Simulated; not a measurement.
# Collinear magnetic orders of EuAgP, part 2 of 2

Wanted: the moments of EuAgP and the energy of each order that was tried.

Plane-wave spin-polarised DFT; first run at PBE with U = 4.8 eV on Eu f; each input names its own settings.

So far. Step 2 (Order 1, typed as ferro ++): The run ends ferromagnetic, with moments up to 6.91 μB.

In doubt: couplings from runs with rigid moments are approximate, which bears on exchange couplings and what follows from them.

## 3. Run 2 (antiferro +−)

Level of this step: PBE with U = 4.8 eV on Eu f; plane-wave spin-polarised DFT, collinear, default PAW files, self-consistent single point.

Opposed moments come next; the k mesh has the same density, so that energies compare.

Input file input.yaml:

```yaml
crystal:
  lattice:
    - [4.395, 0.0, 0.0]
    - [-2.1975, 3.8061816496, 0.0]
    - [0.0, 0.0, 8.057]
  atoms:
    - { symbol: Eu, position: [0.0, 0.0, 0.0], spin: 7.0 }
    - { symbol: Eu, position: [0.0, 0.0, 0.5], spin: -7.0 }
    - { symbol: Ag, position: [0.3333333333, 0.6666666667, 0.75] }
    - { symbol: Ag, position: [0.6666666667, 0.3333333333, 0.25] }
    - { symbol: P, position: [0.3333333333, 0.6666666667, 0.25] }
    - { symbol: P, position: [0.6666666667, 0.3333333333, 0.75] }
magnetization:
  spin_polarized: true
kpoints:
  mp_grid: { grid: [12, 12, 6] }
hamiltonian:
  xc: pbe
  hubbard: { sites: [{ species: Eu, l: f, u_eff: 4.8 }] }
scf:
  occupations: { method: fermi_dirac, width: 0.15 }
  lower_state_search: "off"
checkpoint:
  write: ground.run
  compress: false
  write_wavefunctions: false
  write_every: 100000
output:
  write_density: true
  write_potential: true
  elf: true
  volumetric_format: npy
```

Started as:

```bash
$ dft run input.yaml --threads 4 --pin off --max-ram 8192MiB --backend cpu --events-out ev --progress --plain --runs-dir out
```

Numbers of over 12 decimals in the logs are rounded to 6 here.

Output:

```text
[...]
Crystal: 6 atoms, lattice volume = 134.779 Å³
Basis set: ecut = 420 eV, 2649 PW (Γ)
Bands: 58, of which v1, the nominal top of the filled ones, is band 41 counted from 1 (40 counted from 0)
Symmetry: 12 space group operations
[...]
k-points: 100 of 864
[...]
Starting moments: Σ|m| = 14 μB on 2 of 6 sites
Starting magnetic order: altermagnet, g-wave, bulk spin-momentum locking; spin-degenerate planes through Γ normal to [0 0 1], [1 -1 0], [1 2 0], [2 1 0] of the run's lattice
[...]
SCF iter   1: F=—  HF=-34228.327109 eV  |F-HF|=—  |Δ(HF+E_count)|=         —  Δρ=2.24e-1 (↑2.24e-1 ↓2.24e-1)  dr2=1.67e1  dr2_m=5.91e1  M=0.000 μB ∫|m|=14.989 μB  β_m=1.00  ethr=3.10e-3  ⟨swp⟩=6.1  Hψ=44248  notcnv=0
[...]
SCF iter  17: F=-34229.734072 eV  HF=-34229.734072 eV  |F-HF|=1.12e-8  |Δ(HF+E_count)|=   4.29e-8  Δρ=1.74e-6 (↑1.74e-6 ↓1.70e-6)  dr2=1.77e-8  dr2_m=1.15e-9  M=-0.000 μB ∫|m|=14.289 μB  ethr=1.22e-10  ⟨swp⟩=16.9  Hψ=54035  notcnv=0
SCF 1, on 58 bands, converged in 17 iterations: F = -34229.734072 eV; the run's SCF on all bands comes behind
[...]
SCF converged after 17 iterations
Magnetization: -0.0000 μB (41.0000 up, 41.0000 down)
Absolute magnetization: 14.2943 μB (∫|ρ↑−ρ↓|, with the PAW one-centre terms)
[...]
Per-site moments (μB) at R_I (Å): [(6.912440, 1.336390), (-6.912440, 1.336390), (1.5089480174267964e-8, 1.046700), (1.5089480492549243e-8, 1.046700), (5.38432584766076e-9, 1.046700), (5.384326483280602e-9, 1.046700)]
Free energy (F): -34229.734072 eV
[...]
Internal energy: -34229.697011 eV  (E = F + TS)
E sigma→0 (E₀):  -34229.715542 eV
Entropy (-TS):   -0.037061 eV (-6.177 meV/atom)
Fermi energy:    12.480671 eV
[...]
--- Band table (eV; the first three rows and the last of 200) ---
  k-point 0 ↑: bands = [... 37 lower, 11.5801, 11.5801, 12.7166, 12.7166, 12.7497, 13.6054, 13.6817, 14.1764, ... 13 higher]
  k-point 1 ↑: bands = [... 37 lower, 11.6393, 11.6393, 12.6166, 12.6166, 12.9235, 13.6218, 13.8526, 14.2582, ... 13 higher]
  k-point 2 ↑: bands = [... 37 lower, 11.7919, 11.7919, 12.3943, 12.3943, 13.1720, 13.5650, 14.4010, 14.4911, ... 13 higher]
  k-point 99 ↓: bands = [... 37 lower, 10.8719, 10.9206, 11.1990, 11.1990, 13.3454, 13.3454, 15.7323, 15.7323, ... 13 higher]
Bands: 59, of which v1, the nominal top of the filled ones, is band 41 counted from 1 (40 counted from 0)
[...]
SCF iter   1: F=—  HF=-34229.734074 eV  |F-HF|=—  |Δ(HF+E_count)|=         —  Δρ=1.63e-6 (↑1.63e-6 ↓1.58e-6)  dr2=1.57e-8  dr2_m=1.06e-9  M=-0.000 μB ∫|m|=14.289 μB  β_m=0.30  ethr=1.31e-7  ⟨swp⟩=5.2  Hψ=85868  notcnv=0
eigensolver tolerance schedule: the retry pair's looser diagonalisation over-reported the residual by 6831.11 of it (diagonalisation noise at 0.40 of the residual, at the tolerance the schedule requests for it); recorded, not acted on — ethr = c·dr2/N_el stays at c = 1.0e-1
[...]
SCF iter   2: F=—  HF=-34229.734072 eV  |F-HF|=—  |Δ(HF+E_count)|=   2.20e-6  Δρ=1.11e-6 (↑1.11e-6 ↓1.11e-6)  dr2=1.16e-8  dr2_m=3.57e-10  M=-0.000 μB ∫|m|=14.289 μB  β_m=0.58  ethr=1.91e-11  ⟨swp⟩=11.8  Hψ=60535  notcnv=0
SCF iter   3: F=-34229.734072 eV  HF=-34229.734072 eV  |F-HF|=1.75e-9  |Δ(HF+E_count)|=   1.85e-9  Δρ=6.15e-7 (↑6.15e-7 ↓5.92e-7)  dr2=4.16e-9  dr2_m=5.21e-11  M=-0.000 μB ∫|m|=14.289 μB  ethr=1.42e-11  ⟨swp⟩=1.1  Hψ=29678  notcnv=0
SCF 2 converged in 3 iterations: F = -34229.734072 eV  dr2 = 4.16e-9
SCF converged after 20 iterations (17 of them on 58 bands)
Magnetization: -0.0000 μB (41.0000 up, 41.0000 down)
Absolute magnetization: 14.2943 μB (∫|ρ↑−ρ↓|, with the PAW one-centre terms)
[...]
Per-site moments (μB) at R_I (Å): [(6.912440, 1.336390), (-6.912440, 1.336390), (1.5013158097848903e-8, 1.046700), (1.5013158075255596e-8, 1.046700), (5.3693282325519075e-9, 1.046700), (5.369328157854416e-9, 1.046700)]
Free energy (F): -34229.734072 eV
[...]
Internal energy: -34229.697011 eV  (E = F + TS)
E sigma→0 (E₀):  -34229.715542 eV
Entropy (-TS):   -0.037061 eV (-6.177 meV/atom)
Fermi energy:    12.480670 eV
[...]
--- Band table (eV; the first three rows and the last of 200) ---
  k-point 0 ↑: bands = [... 37 lower, 11.5801, 11.5801, 12.7166, 12.7166, 12.7498, 13.6054, 13.6817, 14.1764, ... 14 higher]
  k-point 1 ↑: bands = [... 37 lower, 11.6393, 11.6393, 12.6166, 12.6166, 12.9235, 13.6218, 13.8526, 14.2582, ... 14 higher]
  k-point 2 ↑: bands = [... 37 lower, 11.7919, 11.7919, 12.3943, 12.3943, 13.1721, 13.5650, 14.4010, 14.4911, ... 14 higher]
  k-point 99 ↓: bands = [... 37 lower, 10.8719, 10.9206, 11.1990, 11.1990, 13.3454, 13.3454, 15.7323, 15.7323, ... 14 higher]
Occupation matrices written to <dir>
```

Elapsed: 67 s, on 4 threads of Arm Neoverse V2, shared host; peak memory 1.5 GiB; 4.4 min of CPU time.

Site moment by atom:

```
atom  site moment (μB)
 Eu1              6.91
 Eu2             -6.91
 Ag3              0.00
 Ag4              0.00
  P5              0.00
  P6              0.00
```

The run ends antiferromagnetic, with moments up to 6.91 μB, 1.17 meV an atom above the first run in free energy.

Spin density in the ac plane at fractional y = 0.333, with atoms of Ag and P within 0.2 Å of it.

Ten even steps from '_' (-2.95 × 1e-2 e/Å³) to '@' (2.95 × 1e-2 e/Å³), each cell a mean:
```
##%%@@%%##****++++++++++****
**##%%####**++++++++++++++**
************++++======++++++
++******++++++==------==++++
++++++++++++++==------====++
++++++++++++==============++
============++++++++++++++==
==============++**##**++====
----------====++++**++++====
--::::::----======++++====--
::......::----============--
::______::----==========----
::..__..::----==========----
--::::::::----==========----
------------================
====----====================
==================--========
============================
++++++++++++++==++**++++++++
++++++++++++++++++++++++++++
**********++++++++++++++++++
**######****++++++++++++++**
##%%%%%%##****++++++++++****
##@@@@@@##****++++++++++****
```
Columns run along a (4.4 Å), rows up along c (8.1 Å). Atoms in or near the plane, at fractional coordinates: Ag at (0.67, 0.25), P at (0.67, 0.75).

Valence density in the ac plane at fractional y = 0.333, with atoms of Ag and P within 0.2 Å of it. It is the smooth field of the valence electrons, not physical close to the nuclei.

Ten steps, logarithmic in the rise over the least value, from '0' (0 e/Å³) to '9' (19 e/Å³), each cell a mean:
```
00100000000000
00000000010000
00000001121110
00000112233211
11111123222321
11111123201221
11111123212321
10100112333221
00000011222210
00000001111100
00100000000000
01110000000000
00110000000000
00000000000000
00000001222100
00000113565421
11111125788631
11111136999742
11111126898731
11111124676521
00000012333210
00000000111000
00100000000000
01110000000000
```
Columns run along a (4.4 Å), rows up along c (8.1 Å). Atoms in or near the plane, at fractional coordinates: Ag at (0.67, 0.25), P at (0.67, 0.75).

ELF in the ac plane at fractional y = 0.333, with atoms of Ag and P within 0.2 Å of it. It is the smooth field of the valence electrons, not physical close to the nuclei.

Values, 24 rows by 14 columns, each cell a mean:
```
0.07 0.13 0.16 0.14 0.08 0.05 0.09 0.22 0.32 0.37 0.34 0.25 0.12 0.06
0.08 0.08 0.09 0.08 0.07 0.11 0.25 0.51 0.65 0.70 0.67 0.56 0.32 0.14
0.14 0.10 0.09 0.09 0.12 0.25 0.50 0.74 0.82 0.84 0.83 0.77 0.58 0.32
0.25 0.18 0.18 0.18 0.22 0.42 0.67 0.82 0.83 0.81 0.82 0.83 0.73 0.51
0.31 0.23 0.23 0.23 0.28 0.50 0.73 0.76 0.50 0.25 0.39 0.72 0.77 0.59
0.32 0.24 0.24 0.24 0.29 0.52 0.74 0.66 0.19 0.01 0.07 0.54 0.77 0.62
0.32 0.24 0.24 0.24 0.28 0.51 0.74 0.71 0.30 0.05 0.17 0.62 0.77 0.61
0.28 0.21 0.21 0.21 0.25 0.46 0.70 0.81 0.76 0.66 0.73 0.81 0.75 0.55
0.19 0.13 0.12 0.13 0.16 0.33 0.59 0.78 0.84 0.85 0.85 0.81 0.66 0.41
0.09 0.08 0.08 0.08 0.08 0.16 0.36 0.64 0.75 0.79 0.77 0.68 0.44 0.21
0.07 0.11 0.13 0.11 0.07 0.06 0.13 0.32 0.45 0.51 0.48 0.36 0.18 0.08
0.08 0.15 0.19 0.16 0.09 0.05 0.06 0.12 0.17 0.19 0.18 0.13 0.07 0.05
0.08 0.13 0.16 0.14 0.08 0.05 0.06 0.09 0.11 0.12 0.11 0.10 0.07 0.05
0.08 0.09 0.10 0.09 0.07 0.08 0.11 0.15 0.17 0.18 0.18 0.16 0.12 0.09
0.16 0.15 0.15 0.15 0.16 0.17 0.19 0.21 0.25 0.28 0.26 0.22 0.19 0.17
0.29 0.34 0.35 0.35 0.32 0.25 0.21 0.29 0.40 0.46 0.43 0.33 0.22 0.22
0.38 0.50 0.54 0.52 0.43 0.27 0.23 0.42 0.57 0.65 0.61 0.47 0.27 0.22
0.41 0.55 0.60 0.57 0.47 0.27 0.25 0.49 0.69 0.82 0.74 0.55 0.31 0.22
0.40 0.53 0.57 0.55 0.45 0.27 0.24 0.46 0.63 0.73 0.67 0.52 0.29 0.22
0.34 0.42 0.45 0.44 0.38 0.26 0.22 0.35 0.48 0.55 0.51 0.39 0.24 0.22
0.21 0.22 0.22 0.22 0.22 0.21 0.20 0.24 0.30 0.34 0.32 0.26 0.20 0.20
0.10 0.10 0.10 0.10 0.09 0.11 0.14 0.18 0.20 0.21 0.21 0.19 0.15 0.12
0.07 0.11 0.13 0.11 0.07 0.06 0.07 0.11 0.13 0.14 0.13 0.12 0.08 0.06
0.08 0.15 0.19 0.16 0.09 0.05 0.05 0.09 0.12 0.13 0.12 0.10 0.06 0.05
```
Columns run along a (4.4 Å), rows up along c (8.1 Å). Atoms in or near the plane, at fractional coordinates: Ag at (0.67, 0.25), P at (0.67, 0.75).

## 4. Start 3: antiferro q=(0,1/2,1/2) +−+−

Wavevectors q are in fractions of the reciprocal vectors of the first cell as typed.

This order needs a doubled cell of 12 atoms.

input.yaml, the sections that differ from step 3:

```yaml
crystal:
  lattice:
    - [4.395, 0.0, 0.0]
    - [-4.395, 7.6123632992, 0.0]
    - [-2.1975, 3.8061816496, 8.057]
  atoms:
    - { symbol: Eu, position: [0.0, 0.0, 0.0], spin: 7.0 }
    - { symbol: Eu, position: [0.0, 0.5, 0.0], spin: -7.0 }
    - { symbol: Eu, position: [0.0, 0.75, 0.5], spin: 7.0 }
    - { symbol: Eu, position: [0.0, 0.25, 0.5], spin: -7.0 }
    - { symbol: Ag, position: [0.3333333333, 0.9583333334, 0.75] }
    - { symbol: Ag, position: [0.3333333333, 0.4583333333, 0.75] }
    - { symbol: Ag, position: [0.6666666667, 0.0416666666, 0.25] }
    - { symbol: Ag, position: [0.6666666667, 0.5416666666, 0.25] }
    - { symbol: P, position: [0.3333333333, 0.2083333333, 0.25] }
    - { symbol: P, position: [0.3333333333, 0.7083333333, 0.25] }
    - { symbol: P, position: [0.6666666667, 0.7916666666, 0.75] }
    - { symbol: P, position: [0.6666666667, 0.2916666666, 0.75] }
kpoints:
  mp_grid: { grid: [12, 12, 12] }
# magnetization, hamiltonian, scf, checkpoint: as in step 3
# output: removed
```

Output:

```text
Eu: projections on atomic orbitals take those of the free atom [Kr 4d10] 4f7 5s2 5p6 5d0 6s2, of charge +0.00 (hamiltonian.pseudopotentials.projection_atoms); the dataset's partial waves leave at most 1.0e-3 of an orbital's norm unspanned inside its sphere
Ag: projections on atomic orbitals take those of the free atom [Ar 3d10] 4s2 4p6 4d10 5s1, of charge +0.00 (hamiltonian.pseudopotentials.projection_atoms); the dataset's partial waves leave at most 1.2e-5 of an orbital's norm unspanned inside its sphere
[...]
with nothing else changed it takes a maximum of at least 8.38 GiB, with nothing to spare, and 9.22 GiB leaves up to a tenth: --max-ram 9.22GiB where that set the maximum, else more of the term that did, and with no share typed, where 9.22 GiB is over 0.88 of the host's memory or its container's limit, a share of 0.88 or more that holds the maximum too (--max-ram-frac F), where one does; The budget is ten elevenths of [...]
`preliminary scf` is the first of a solve's two SCFs, on fewer bands: with scf.n_extra_bands typed, at a count that the run does not raise, a solve makes one SCF (not on a resume, whose deck is fixed)
```

Elapsed: 0.68 s, on 4 threads; peak memory 0.29 GiB.

The program refused the input before any cycle.

The program's message: “Error: memory limit exceeded: the `cold-start seed` phase of `preliminary scf` needs 8.37 GiB against the run's memory maximum of 8.00 GiB; largest carriers: wavefunctions 5.10 GiB, hubbard atomic tab …”

The program's reason: memory limit exceeded: the `cold-start seed` phase of `preliminary scf` needs 8.37 GiB against the run's memory maximum of 8.00 GiB.

## 5. Run 4 (antiferro q=(0,1/2,0) +−+−)

The density is converged from the given moments; the state reached depends on that start.

The cell is doubled to 12 atoms to hold this order.

input.yaml, the sections that differ from step 4:

```yaml
crystal:
  lattice:
    - [4.395, 0.0, 0.0]
    - [-4.395, 7.6123632992, 0.0]
    - [0.0, 0.0, 8.057]
  atoms:
    - { symbol: Eu, position: [0.0, 0.0, 0.0], spin: 7.0 }
    - { symbol: Eu, position: [0.0, 0.5, 0.0], spin: -7.0 }
    - { symbol: Eu, position: [0.0, 0.0, 0.5], spin: 7.0 }
    - { symbol: Eu, position: [0.0, 0.5, 0.5], spin: -7.0 }
    - { symbol: Ag, position: [0.3333333333, 0.3333333334, 0.75] }
    - { symbol: Ag, position: [0.3333333333, 0.8333333333, 0.75] }
    - { symbol: Ag, position: [0.6666666667, 0.1666666666, 0.25] }
    - { symbol: Ag, position: [0.6666666667, 0.6666666666, 0.25] }
    - { symbol: P, position: [0.3333333333, 0.3333333334, 0.25] }
    - { symbol: P, position: [0.3333333333, 0.8333333333, 0.25] }
    - { symbol: P, position: [0.6666666667, 0.1666666666, 0.75] }
    - { symbol: P, position: [0.6666666667, 0.6666666666, 0.75] }
kpoints:
  mp_grid: { grid: [12, 6, 6] }
# magnetization, hamiltonian, scf, checkpoint: as in step 4
```

Output:

```text
[...]
Crystal: 12 atoms, lattice volume = 269.558 Å³
Basis set: ecut = 420 eV, 5281 PW (Γ)
Bands: 116, of which v1, the nominal top of the filled ones, is band 82 counted from 1 (81 counted from 0)
Symmetry: 8 space group operations
[...]
k-points: 100 of 432
[...]
Starting moments: Σ|m| = 28 μB on 4 of 12 sites
[...]
k-point 1 ↑: bands = [... 78 lower, 11.6485, 11.6514, 12.6078, 12.6088, 12.6880, 12.9562, 12.9980, 13.6452, ... 32 higher]
  k-point 2 ↑: bands = [... 78 lower, 11.8311, 11.8335, 12.3612, 12.3629, 12.8526, 12.9507, 13.2379, 13.5638, ... 32 higher]
  k-point 99 ↓: bands = [... 78 lower, 11.1370, 11.1370, 11.1878, 11.1878, 13.2036, 13.2036, 13.3419, 13.3419, ... 32 higher]
Occupation matrices written to <dir>
[key lines of the parts left out:]
SCF converged after 20 iterations (17 of them on 116 bands)
Magnetization: 0.0000 μB (82.0000 up, 82.0000 down)
Free energy (F): -68459.467111 eV
Fermi energy:    12.479180 eV
```

It took 4.1 min on 4 threads; peak memory 4.9 GiB.

The run ends antiferromagnetic, with moments up to 6.91 μB, 1.26 meV an atom above the first run in free energy.

## 6. The states side by side

Lowest of the starts tried; no proof of the ground state. Ranking, by row:

```
               typed order        final state  order kept  energy over the lowest (meV an atom)  energy (meV a magnetic atom)  largest moment (μB)  net moment (μB a cell)  atoms
                  ferro ++      ferromagnetic         yes                                     0                             0                6.908                   14.02      6
              antiferro +-  antiferromagnetic         yes                                 1.171                         3.511                6.912                       0      6
antiferro q=(0,1/2,0) +-+-  antiferromagnetic         yes                                 1.257                          3.77                 6.91                       0     12
```

## 7. Check by the couplings

Couplings from a run on the lowest state (rigid moments), the nearest shells, then any above a tenth of the largest J:

```
 pair  distance (Å)  mean J (meV)  range within the shell (meV)
Eu–Eu          4.03         0.622                             0
Eu–Eu          4.39         0.319                             0
Eu–Eu          5.96        0.0183                             0
Eu–Eu          7.61       -0.0212                             0
Eu–Eu          8.06        0.0189                             0
Eu–Eu          8.61        0.0287                             0
Eu–Eu          8.79        0.0203                             0
Eu–Eu          9.18        4.8e-4                             0
```

With E = −Σ J e·e over ordered pairs, summed pair by pair out to 11.63 Å, the orders cost (meV a magnetic atom):

```
               typed order  self-consistent  from the couplings
                  ferro ++              0.0                 0.0
              antiferro +-              3.5                 3.7
antiferro q=(0,1/2,0) +-+-              3.8                 3.1
```

## 8. Outcome

```
lowest state found                : ferromagnetic (typed ferro ++)
largest site moment in that state : 6.91 μB
net moment a cell in that state   : 14.0 μB
next state                        : antiferromagnetic, 3.51 meV a magnetic atom higher
```

In words: Of the runs that finished, the ferromagnetic state from the start «ferro ++» lies lowest, with moments up to 6.91 μB, 3.5 meV a magnetic atom below the next, an antiferromagnetic state. The moments on Eu change by no more than 1 % between the orders, so they keep their size. The couplings rank the orders otherwise than the self-consistent runs; why was not tested. Not in the ranking, since the run did not finish: «antiferro q=(0,1/2,1/2) +−+−». These are free energies at a smearing of 0.15 eV; extrapolated to zero width the step to the next state is 2.87 meV a magnetic atom.

What this leaves open: Only free energies at a smearing of 0.15 eV are compared; with states at the Fermi level the differences shift at zero width. Only 3 distinct end states were reached, which is no proof of the ground state: further patterns and wavevectors are not in the ranking. The cell is a database entry; whether it is the phase that this substance takes at low temperature was not checked, so the results belong to this structure alone. The program's own search for lower states was off in the run that this rests on. The 4f shell is half filled, so it carries no orbital moment to first order.

[Logs and program files are shortened in this print: banners, set-up blocks, solver, clock and traceback lines can be left out without a mark of their own.]

[Logs are printed without paths, hosts, clocks, repeated set-up lines and the standing remarks that a program may print on its own settings, such as how far it seeks lower states.]

[Hosts, paths, dates, database ids (printed as entryN), source tags and the programs' standing remarks are cut or masked in the printed files.]

[Where a cell is said to come from a database of computed structures, the database is the Materials Project.]
